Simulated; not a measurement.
# Bilayer Bi2Te3: surface electronic structure, part 2 of 3

Aim: the bands that angle-resolved photoemission would see on bilayer Bi2Te3, and the vacuum level.

DFT, PBEsol, plane-wave PAW, default files, scalar-relativistic (the session's first sound run).

So far, gap on the k-mesh (eV): step 2 (the crystal that the slab is cut from) 0.237.

## 4. Layer-resolved bands, DOS and potential

The main run: bands along the zone's path, each state's share in the top and middle regions, the DOS and the planar potential.

File input.yaml:

```yaml
crystal:
  lattice:
    - [4.386, 0.0, 0.0]
    - [-2.193, 3.798387421, 0.0]
    - [0.0, 0.0, 32.7187570001]
  atoms:
    - { symbol: Te, position: [0.0, 0.0, 0.7601514135] }
    - { symbol: Bi, position: [0.6666666667, 0.3333333333, 0.7087191982] }
    - { symbol: Te, position: [0.3333333333, 0.6666666667, 0.6481831063] }
    - { symbol: Bi, position: [0.0, 0.0, 0.5883708745] }
    - { symbol: Te, position: [0.6666666667, 0.3333333333, 0.5362941162] }
    - { symbol: Te, position: [0.3333333333, 0.6666666667, 0.4637058838] }
    - { symbol: Bi, position: [0.0, 0.0, 0.4116291255] }
    - { symbol: Te, position: [0.6666666667, 0.3333333333, 0.3518168937] }
    - { symbol: Bi, position: [0.3333333333, 0.6666666667, 0.2912808018] }
    - { symbol: Te, position: [0.0, 0.0, 0.2398485865] }
kpoints:
  mp_grid: { grid: [6, 6, 1] }
scf:
  occupations: { method: fermi_dirac, width: 0.02 }
  n_extra_bands: 18
hamiltonian:
  xc: pbesol
  pseudopotentials: { kind: paw }
output:
  forces: true
  write_potential: true
  volumetric_format: []
  dos:
    projected: true
    de: 0.05
    e_range: [-30, 12]
    method: { smearing: { sigma: 0.12, scheme: gaussian } }
  eigenstates:
    kpoints:
      - [0.33333333, 0.33333333, 0.0]
      - [0.31666667, 0.31666667, 0.0]
      - [0.3, 0.3, 0.0]
      - [0.28333333, 0.28333333, 0.0]
      - [0.26666667, 0.26666667, 0.0]
      - [0.25, 0.25, 0.0]
      # [... 40 more points ...]
      - [0.36666667, 0.26666667, 0.0]
      - [0.35, 0.3, 0.0]
    e_range: [-8.0, 6.0]
    unfold:
      supercell_matrix: [[1, 0, 0], [0, 1, 0], [0, 0, 1]]
      layers:
        axis: 3
        edges: [0.117594, 0.321549, 0.418299, 0.581701, 0.67845, 0.882405]
```

On the command line:

```sh
> dft run input.yaml --threads 8 --pin off --max-ram 20480MiB --backend cpu --events-out ev --progress --plain --runs-dir out
```

Numbers of over 12 decimals in the logs are rounded to 6 here.

What it wrote:

```text
[...]
Crystal: 10 atoms, lattice volume = 545.086 Å³
Basis set: ecut = 420 eV, 10699 PW (Γ), exchange–correlation on 60×60×450 points (8 copies of the dense FFT grid, shifted against one another)
Bands: 96, of which v1, the nominal top of the filled ones, is band 78 counted from 1 (77 counted from 0)
Symmetry: 12 space group operations
[...]
k-points: 7 of 36
[...]
SCF iter   1: F=—  HF=-90379.098254 eV  |F-HF|=—  |Δ(HF+E_count)|=         —  Δρ=1.93e-3  dr2=2.05e-1  ethr=1.77e-3  ⟨swp⟩=7.9  Hψ=2961  notcnv=0  defer=27
[...]
SCF iter   9: F=-90379.084175 eV  HF=-90379.084175 eV  |F-HF|=8.29e-10  |Δ(HF+E_count)|=   1.37e-7  Δρ=1.35e-6  dr2=2.10e-8  ethr=6.41e-11  ⟨swp⟩=22.3  Hψ=6215  notcnv=0
SCF 1 converged in 9 iterations: F = -90379.084175 eV  dr2 = 2.10e-8
[...]
SCF converged after 9 iterations
Free energy (F): -90379.084175 eV
[...]
Internal energy: -90379.084175 eV  (E = F + TS)
E sigma→0 (E₀):  -90379.084175 eV
Entropy (-TS):   -0.000000 eV (-0.000 meV/atom)
Fermi energy:    3.771285 eV
[...]
--- Forces (eV/Å), atoms counted from 1 ---
  atom   1  Te     0.00000000     0.00000000     0.09802105
  atom   2  Bi    -0.00000000    -0.00000000     0.08176319
  atom   3  Te    -0.00000000     0.00000000     0.03550693
  atom   4  Bi     0.00000000     0.00000000     0.01784564
  atom   5  Te     0.00000000    -0.00000000     0.00266742
  atom   6  Te    -0.00000000     0.00000000    -0.00266742
  atom   7  Bi     0.00000000    -0.00000000    -0.01784564
  atom   8  Te     0.00000000    -0.00000000    -0.03550693
  atom   9  Bi     0.00000000     0.00000000    -0.08176319
  atom  10  Te     0.00000000    -0.00000000    -0.09802105
  max |Σ_I F_I| component: 1.39e-17 eV/Å
--- Band table (eV; the first three rows and the last of 7) ---
  k-point 0: bands = [... 74 lower, 2.6744, 2.8589, 2.8589, 3.5306, 4.0116, 4.4288, 4.4940, 4.4940, ... 14 higher]
  k-point 1: bands = [... 74 lower, 2.8582, 2.9913, 3.2766, 3.4149, 4.5090, 4.8563, 4.8613, 5.1260, ... 14 higher]
  k-point 2: bands = [... 74 lower, 2.5008, 2.9132, 2.9613, 3.1881, 4.6514, 5.1331, 5.1546, 5.4392, ... 14 higher]
  k-point 6: bands = [... 74 lower, 2.4368, 3.0042, 3.0042, 3.2344, 5.2780, 5.2780, 5.5497, 6.1248, ... 14 higher]
```

Wall time 33 s (8 threads of Arm Neoverse V1, shared host); peak memory 3 GiB; 4.3 min of CPU time.

This step gave:

- free energy: -90379.0842 eV
- share of occupied states in no projected shell: 0.0039 of the occupied states in the window
- ionisation potential, upper face: 5.155 eV
- upper vacuum level less the lowest empty level (Kohn–Sham affinity): 4.72 eV
- ionisation potential, lower face: 5.155 eV
- gap on the path: 0.4350 eV

A(k,E), total over k along the path and E. Zero: valence-band maximum.

Ten even steps from '_' (0.0 eV⁻¹) to '@' (10.0 eV⁻¹), each cell a mean:
```
..--====--::::--==++==------======--::::::::::::::::::::--..
====--==++++====--::::::::::::::::....::..........::--======
----==----====::..______________..--====----------======----
......::::::::==--..__________..::----==============--::....
------::--------==++==::::::--========----------::::::::----
::------------==----==******++==--------::::::::::--------::
::::----------========------========--------------------::::
____________....::--==++++++==--::::..............__________
__________________....::::::....____________________________
::::::::::------====--::::::--------::::............::::::::
::::--------========**##%%##**++++==============----------::
----------------==++**%%@@%%##====--------------------::----
....::::..::--++++++##**++**####**++==--------------::::....
==------==++======++==::..::--==++++++++====--------------==
::----====----====::__________::::----==++++++++++==--==--::
======------==--..______________..::::::::::------==++======
++========--..______________________..::............::====++
::......________________________________..::::::::::::::..::
____________________________________________________________
____________________________________________________________
____________________________________________________________
____________________________________________________________
```
Columns: k along the path (Å⁻¹) from 0 to 2.26; rows upwards: E (eV) from -7.46 to 5.33.

A(k,E), top over k along the path and E. Zero: valence-band maximum.

Ten even steps from '0' (0.01 eV⁻¹) to '9' (2.16 eV⁻¹), each cell a mean:
```
013333235543334443222212222221
222233332222322221111111112332
333333310000000012333222333333
111222233100000122233344433211
443333323432123444433333222334
333333444346664433333222333333
223333444443334444333333333322
000000112344444321111111100000
000000000111221100000000000000
122222233332123322211111111111
222333333468986554433333333222
333333334568997544434433332233
112222355665346765543333332221
443345443421002334444444433334
334443333100000122334444444443
433323320000000001112222234333
333321000000000000111111111233
110000000000000000000111111111
000000000000000000000000000000
000000000000000000000000000000
000000000000000000000000000000
000000000000000000000000000000
```
Columns: k along the path (Å⁻¹) from 0 to 2.26; rows upwards: E (eV) from -7.46 to 5.33.

A(k,E), middle over k along the path and E. Zero: valence-band maximum.

Values in eV⁻¹, 12 rows by 16 columns, each cell a mean:
```
1.09 1.44 1.33 0.85 0.82 0.77 0.60 0.68 0.71 0.47 0.60 0.67 0.68 0.70 0.88 1.08
0.61 0.79 0.88 1.02 0.57 0.14 0.09 0.10 0.36 0.84 0.84 0.81 0.80 1.00 1.03 0.62
0.74 0.68 0.74 0.90 1.02 1.07 0.83 0.96 1.11 1.04 0.96 0.92 0.89 0.73 0.70 0.73
0.68 0.78 0.90 0.95 1.12 1.16 1.13 1.14 1.19 1.07 1.00 0.96 0.96 1.00 0.78 0.69
0.13 0.14 0.17 0.25 0.41 0.75 1.15 0.94 0.52 0.35 0.26 0.26 0.26 0.17 0.14 0.13
0.87 0.90 0.98 1.16 1.27 1.37 1.27 1.36 1.35 1.15 1.02 0.91 0.87 0.89 0.93 0.89
0.60 0.72 0.75 0.90 1.34 1.81 2.45 2.13 1.48 1.14 0.91 0.84 0.82 0.83 0.64 0.59
1.00 0.95 1.19 1.31 1.30 1.22 0.67 0.94 1.35 1.46 1.48 1.35 1.23 1.04 1.08 1.02
1.15 1.14 1.07 1.02 0.61 0.12 0.07 0.08 0.33 0.64 0.72 0.93 1.08 1.23 1.21 1.13
0.86 0.78 0.51 0.15 0.05 0.03 0.03 0.03 0.04 0.13 0.41 0.48 0.47 0.49 0.61 0.85
0.06 0.05 0.04 0.03 0.02 0.02 0.02 0.02 0.02 0.03 0.04 0.06 0.08 0.08 0.06 0.06
0.02 0.02 0.02 0.02 0.01 0.07 0.17 0.12 0.02 0.01 0.02 0.02 0.02 0.02 0.02 0.02
```
Columns: k along the path (Å⁻¹) from 0 to 2.26; rows upwards: E (eV) from -7.46 to 5.33.

Peaks of A(k,E) at the labelled points: for each region the eleven nearest the zero at most, each over 6 % of that point's highest, and the highest may be left out; weight and spread sum the levels within three half widths or 0.3 eV, so near peaks share levels. Peaks of the spectral function, the first 40 of 95 rows:

| point | weight on | E (eV) | A (1/eV) | weight near the peak | rms spread of levels (eV) |
| --- | --- | --- | --- | --- | --- |
| K | total | -4.6 | 5.209 | 3 | 0.166 |
| K | total | -4.12 | 7.007 | 4 | 0.112 |
| K | total | -3.52 | 5.216 | 3 | 0.199 |
| K | total | -2.88 | 3.659 | 3 | 0.145 |
| K | total | -2.6 | 5.664 | 4 | 0.19 |
| K | total | -1.44 | 4.961 | 3 | 0.165 |
| K | total | -1.1 | 3.309 | 3 | 0.165 |
| K | total | -0.52 | 5.274 | 3 | 0.108 |
| K | total | 1.76 | 5.057 | 3 | 0.128 |
| K | total | 2.62 | 5.901 | 3 | 0.065 |
| K | total | 3.92 | 5.5 | 3 | 0.099 |
| K | top | -4.6 | 0.69 | 0.331 | 0.147 |
| K | top | -4.12 | 1.137 | 0.59 | 0.098 |
| K | top | -3.52 | 1.25 | 0.655 | 0.177 |
| K | top | -2.9 | 0.931 | 0.698 | 0.151 |
| K | top | -2.6 | 1.258 | 0.993 | 0.205 |
| K | top | -1.44 | 1.058 | 0.623 | 0.162 |
| K | top | -1.12 | 0.651 | 0.623 | 0.162 |
| K | top | -0.52 | 0.932 | 0.504 | 0.104 |
| K | top | 1.76 | 1.091 | 0.644 | 0.128 |
| K | top | 2.62 | 1.501 | 0.778 | 0.066 |
| K | top | 3.92 | 1.151 | 0.64 | 0.099 |
| K | middle | -4.24 | 1.623 | 1.7 | 0.249 |
| K | middle | -3.52 | 1.553 | 0.812 | 0.18 |
| K | middle | -2.88 | 1.075 | 0.922 | 0.143 |
| K | middle | -2.6 | 1.711 | 1.167 | 0.183 |
| K | middle | -1.44 | 1.059 | 0.66 | 0.171 |
| K | middle | -1.1 | 0.831 | 0.66 | 0.171 |
| K | middle | -0.52 | 1.623 | 0.94 | 0.109 |
| K | middle | 1.76 | 1.305 | 0.83 | 0.133 |
| K | middle | 2 | 1.089 | 0.83 | 0.133 |
| K | middle | 2.62 | 1.477 | 0.767 | 0.068 |
| K | middle | 3.92 | 1.037 | 0.524 | 0.099 |
| Γ | total | -2.3 | 3.188 | 1 | 0 |
| Γ | total | -1.58 | 12.56 | 10 | 0.188 |
| Γ | total | -0.88 | 11.29 | 8 | 0.2 |
| Γ | total | 0 | 3.256 | 1 | 0 |
| Γ | total | 0.5 | 3.472 | 2 | 0.209 |
| Γ | total | 0.94 | 7.313 | 5 | 0.189 |
| Γ | total | 1.32 | 5.752 | 5 | 0.189 |

The DOS has structure finer than the step of the table below, so its rows give means over 1 eV, whole bins alone (the curve runs from -24.7 to 5.17 eV). Peaks (eV: height): total -22.8: 166; Te 5p -3.6: 6.91, -2.9: 7.04, -2.3: 7.82, -0.5: 9.48; Te 5s -11.6: 2.41, -10.5: 8.39, -9.6: 4.18; Bi 6p -3.6: 4.24, -2.9: 4.26, -2.3: 4.51, 1.7: 6.34; Bi 6s -12.2: 2.11, -11.6: 3.09, -11.2: 3.72, -9.6: 2.88.

Table of DOS by E, zero at the valence-band maximum; means over each step; values in states/eV/cell:

```csv
E (eV),total,Te 5p,Te 5s,Bi 6p,Bi 6s,Bi 5d
-24,0,0,0,0,0,0
-23,39.9,0.0315,0.0138,0.00157,6.1e-5,39.9
-22,0.0735,4.3e-5,1.3e-5,0,0,0.0734
-21,0,0,0,0,0,0
-20,0,0,0,0,0,0
-19,0,0,0,0,0,0
-18,0,0,0,0,0,0
-17,0,0,0,0,0,0
-16,0,0,0,0,0,0
-15,0,0,0,0,0,0
-14,2.5e-4,0,1.2e-4,0,1.2e-4,0
-13,1.15,0.0624,0.497,0.0546,0.533,0
-12,4.09,0.307,1.57,0.267,1.94,0.00150
-11,5.70,0.256,3.17,0.486,1.77,0.00554
-10,5.15,0.207,3.26,0.382,1.29,0.00606
-9,3.13,0.179,1.60,0.157,1.19,0.00166
-8,0.749,0.0362,0.386,0.0190,0.306,0
-7,0.0340,8.0e-4,0.0193,4.9e-5,0.0138,0
-6,0,2.1e-5,0,1.5e-5,0,0
-5,1.84,1.03,0.0331,0.757,0.00411,6.2e-4
-4,5.81,3.38,0.116,2.23,0.0445,0.00312
-3,7.89,4.72,0.214,2.80,0.0982,0.00407
-2,8.39,5.40,0.251,2.55,0.111,0.00639
-1,8.56,7.17,0.104,0.830,0.326,0.0109
0,3.54,2.94,0.0610,0.257,0.224,0.00322
1,2.94,0.847,0.174,1.77,0.0276,6.7e-4
2,8.32,3.23,0.283,4.35,0.0538,0.00240
3,6.21,2.44,0.115,2.93,0.0280,8.0e-4
4,8.09,2.36,0.0585,2.59,0.0103,3.8e-4
```

Simulated valence spectra by photon energy, shown to 13 eV, since a deeper line would dwarf them at some energies; the 100 % can be that line's tail at the edge; this run's widths, added to any smearing of the DOS itself: Gaussian 0.2 eV, Lorentzian 0.05 eV. Table of intensity by binding energy, zero at the valence-band maximum; values in % of the maximum within 13 eV:

```
binding energy (eV)  21.2 eV  60 eV  1486.7 eV  5950 eV
               -1.0    0.461  0.741      0.500    0.373
               -0.5    0.958   1.23       1.01    0.749
                0.0     15.0   14.2       15.7     11.8
                0.5     91.7   87.5       93.8     68.0
                1.0     83.2   85.2       82.1     60.0
                1.5     67.2   69.5       63.1     47.6
                2.0     73.1   76.2       65.1     51.9
                2.5     82.6   82.6       74.1     59.8
                3.0     90.5   88.9       80.3     65.5
                3.5     62.7   58.8       55.4     45.1
                4.0     47.9   42.2       42.5     34.9
                4.5     32.3   30.2       27.8     23.2
                5.0     14.9   12.7       13.3     11.0
                5.5    0.856   1.33      0.897    0.736
                6.0    0.357  0.956      0.482    0.397
                6.5    0.247  0.914      0.424    0.358
                7.0    0.208  0.966      0.482    0.430
                7.5    0.510   2.03       2.34     2.41
                8.0     2.99   8.97       13.6     14.4
                8.5     1.64   5.19       6.62     6.89
                9.0     8.45   25.4       35.1     36.8
                9.5     13.0   42.6       57.6     60.0
               10.0     10.0   34.9       45.3     46.6
               10.5     14.1   68.5       92.9     92.5
               11.0     7.59   24.9       34.6     36.1
               11.5        -   34.4       53.7     58.0
               12.0        -   20.7       28.8     30.7
               12.5        -   20.5       30.7     32.8
```

Maxima picked by a test of local sharpness, so broad peaks and shoulders can be missing; peaks within 0.45 eV of a curve's cut are left out. Valence peaks, by row, the first 40 of 52 rows:

| photon energy (eV) | binding energy (eV) | height (% of the maximum within 13 eV) | main shell | its share (%) |
| --- | --- | --- | --- | --- |
| 21.2 | 10.61 | 16.41 | Bi 6p | 57.29 |
| 21.2 | 9.659 | 15.05 | Bi 6s | 52.56 |
| 21.2 | 8.859 | 9.551 | Bi 6s | 53.04 |
| 21.2 | 4.559 | 33.52 | Te 5p | 55.48 |
| 21.2 | 3.659 | 87.79 | Te 5p | 60.33 |
| 21.2 | 2.959 | 95.11 | Te 5p | 61.59 |
| 21.2 | 2.309 | 100 | Te 5p | 63.13 |
| 21.2 | 1.559 | 69.99 | Te 5p | 78.86 |
| 21.2 | 1.009 | 83.58 | Te 5p | 88.53 |
| 21.2 | 0.5593 | 93.04 | Te 5p | 92.31 |
| 60 | 22.81 | 56686 | Bi 5d | 100 |
| 60 | 12.31 | 27.42 | Te 5s | 48.35 |
| 60 | 11.56 | 34.63 | Te 5s | 45.31 |
| 60 | 11.26 | 39.22 | Te 5s | 45.31 |
| 60 | 10.56 | 71.81 | Te 5s | 71.59 |
| 60 | 9.659 | 50.77 | Te 5s | 63.31 |
| 60 | 8.859 | 27.79 | Te 5s | 61.08 |
| 60 | 4.559 | 30.84 | Te 5p | 47.99 |
| 60 | 3.659 | 83.3 | Te 5p | 52.78 |
| 60 | 2.959 | 94.09 | Te 5p | 55.32 |
| 60 | 2.309 | 100 | Te 5p | 57.19 |
| 60 | 1.559 | 72.2 | Te 5p | 73.07 |
| 60 | 1.059 | 85.65 | Te 5p | 81.19 |
| 60 | 0.6093 | 89.78 | Te 5p | 84.04 |
| 1487 | 22.81 | 7465 | Bi 5d | 99.98 |
| 1487 | 12.31 | 41.76 | Te 5s | 49.38 |
| 1487 | 11.56 | 54.75 | Te 5s | 47.17 |
| 1487 | 11.31 | 57.09 | Te 5s | 45.72 |
| 1487 | 10.56 | 100 | Te 5s | 85.06 |
| 1487 | 9.609 | 67.05 | Te 5s | 63.46 |
| 1487 | 8.859 | 39.15 | Te 5s | 60.73 |
| 1487 | 4.609 | 29.03 | Te 5p | 66.02 |
| 1487 | 3.659 | 76.97 | Te 5p | 69.46 |
| 1487 | 2.959 | 84.6 | Te 5p | 68.77 |
| 1487 | 2.309 | 89.96 | Te 5p | 69.36 |
| 1487 | 1.559 | 65.81 | Te 5p | 81.61 |
| 1487 | 1.009 | 82.43 | Te 5p | 87.59 |
| 1487 | 0.5593 | 94.77 | Te 5p | 90.17 |
| 5950 | 22.81 | 4314 | Bi 5d | 99.97 |
| 5950 | 12.31 | 44.71 | Bi 6s | 45.69 |

The planar mean, electrostatic potential oscillates, so the rows of the table below give means over windows of 3.64 Å about each position, cut where the curve ends. Its maxima inside the range that stand out by 2 % of the span (Å: eV): 7.9: 1.65, 10.5: -1.18, 11.5: 1.72, 12.5: -1.31, 15.3: 1.48, 16.4: 1.89, 17.4: 1.48, 20.2: -1.31, 21.2: 1.72, 22.2: -1.18, 24.9: 1.65. Its minima: 7.3: -0.231, 9.5: -10.5, 10.8: -1.54, 12.2: -1.66, 13.5: -10.6, 15.7: -0.527, 17.0: -0.527, 19.2: -10.6, 20.5: -1.66, 22.0: -1.54, 23.3: -10.5, 25.4: -0.231.

From the valence-band maximum. Planar mean, electrostatic potential against z; means over each step:

| z (Å) | planar mean, electrostatic potential (eV) |
| --- | --- |
| 1.82 | 5.15 |
| 5.46 | 4.37 |
| 9.10 | -3.66 |
| 12.74 | -3.66 |
| 16.38 | 0.206 |
| 20.02 | -3.64 |
| 23.66 | -3.64 |
| 27.30 | 4.43 |
| 30.94 | 5.15 |

Window up to 5.2 eV. Shell moments, by row:

```csv
element,shell,occupied states an atom,centre of occupied part (eV),rms width of occupied part (eV),centre up to the window's top (eV),rms width up to the window's top (eV)
Te,5s,1.882,-9.949,2.375,-9.287,3.598
Te,5p,4.286,-2.436,2.276,-0.9952,3.107
Bi,6s,1.962,-9.79,3.156,-9.606,3.462
Bi,6p,2.692,-3.862,2.834,-0.3771,3.87
Bi,5d,9.998,-22.78,0.6144,-22.78,0.6678
```

Table of broadened DOS, unweighted empty DOS by E, zero at the valence-band maximum; read off at these points:

```csv
E (eV),"broadened DOS, unweighted empty DOS (states/eV/cell)"
-0.93,0
-0.83,0
-0.63,0
-0.53,0
-0.33,1.9e-4
-0.23,8.1e-4
-0.03,0.00818
0.07,0.0198
0.27,0.0733
0.37,0.122
0.57,0.363
0.67,0.651
0.87,1.76
0.97,2.53
1.17,4.31
1.27,5.29
1.47,7.43
1.57,8.38
1.77,9.09
1.87,8.74
2.07,7.64
2.17,7.34
2.37,7.31
2.47,7.34
2.67,7.12
2.77,6.87
2.97,6.32
3.07,6.07
3.27,5.89
3.37,6.13
3.57,7.11
3.67,7.46
3.87,7.62
3.97,7.74
4.17,8.12
4.27,8.03
4.47,6.93
4.57,6.27
```

The spectra weight each projected shell by its atomic cross section (Dirac–Hartree–Slater) and angular factor, for unpolarised light with the analyser at 45° from the beam. Broadening, on top of any smearing of the DOS itself: a Gaussian of 0.2 eV and a Lorentzian of 0.05 eV plus 0 times the binding energy (full widths), Fermi edge at 300 K. Each atom is damped by exp[−depth/(λ cos θ)], θ = 0° from the normal, λ from the universal curve. Curves are cut 10 eV under the photon energy, above any shell that the free atom's threshold puts out of reach, or at the lower edge of the window: 11.2 eV at 21.2 eV, 24.8 eV at 60 eV, 24.8 eV at 1486.7 eV and 24.8 eV at 5950 eV. Dipole terms alone, which is rough above 3 keV; no background, satellites or final-state effects.

How the area divides among the shells (%):

```csv
shell,21.2 eV,60 eV,1486.7 eV,5950 eV
Te 5s,0.7,0.5,4.4,6.8
Te 5p,67.3,1.1,7.8,8.4
Bi 6s,4.2,0.1,2.0,4.1
Bi 6p,27.8,0.5,1.9,3.5
Bi 5d,0.0,97.9,83.9,77.1
```

(Part 2 of 3 ends here.)

[Logs are printed without paths, hosts, clocks, repeated set-up lines and the standing remarks that a program may print on its own settings, such as how far it seeks lower states.]

[Hosts, paths, dates, database ids (printed as entryN), source tags and the programs' standing remarks are cut or masked in the printed files.]

[Maps of the electrostatic potential energy from the program leave out the sawtooth potential of an applied field or a dipole correction, so their vacuum need not be flat; work functions include it.]
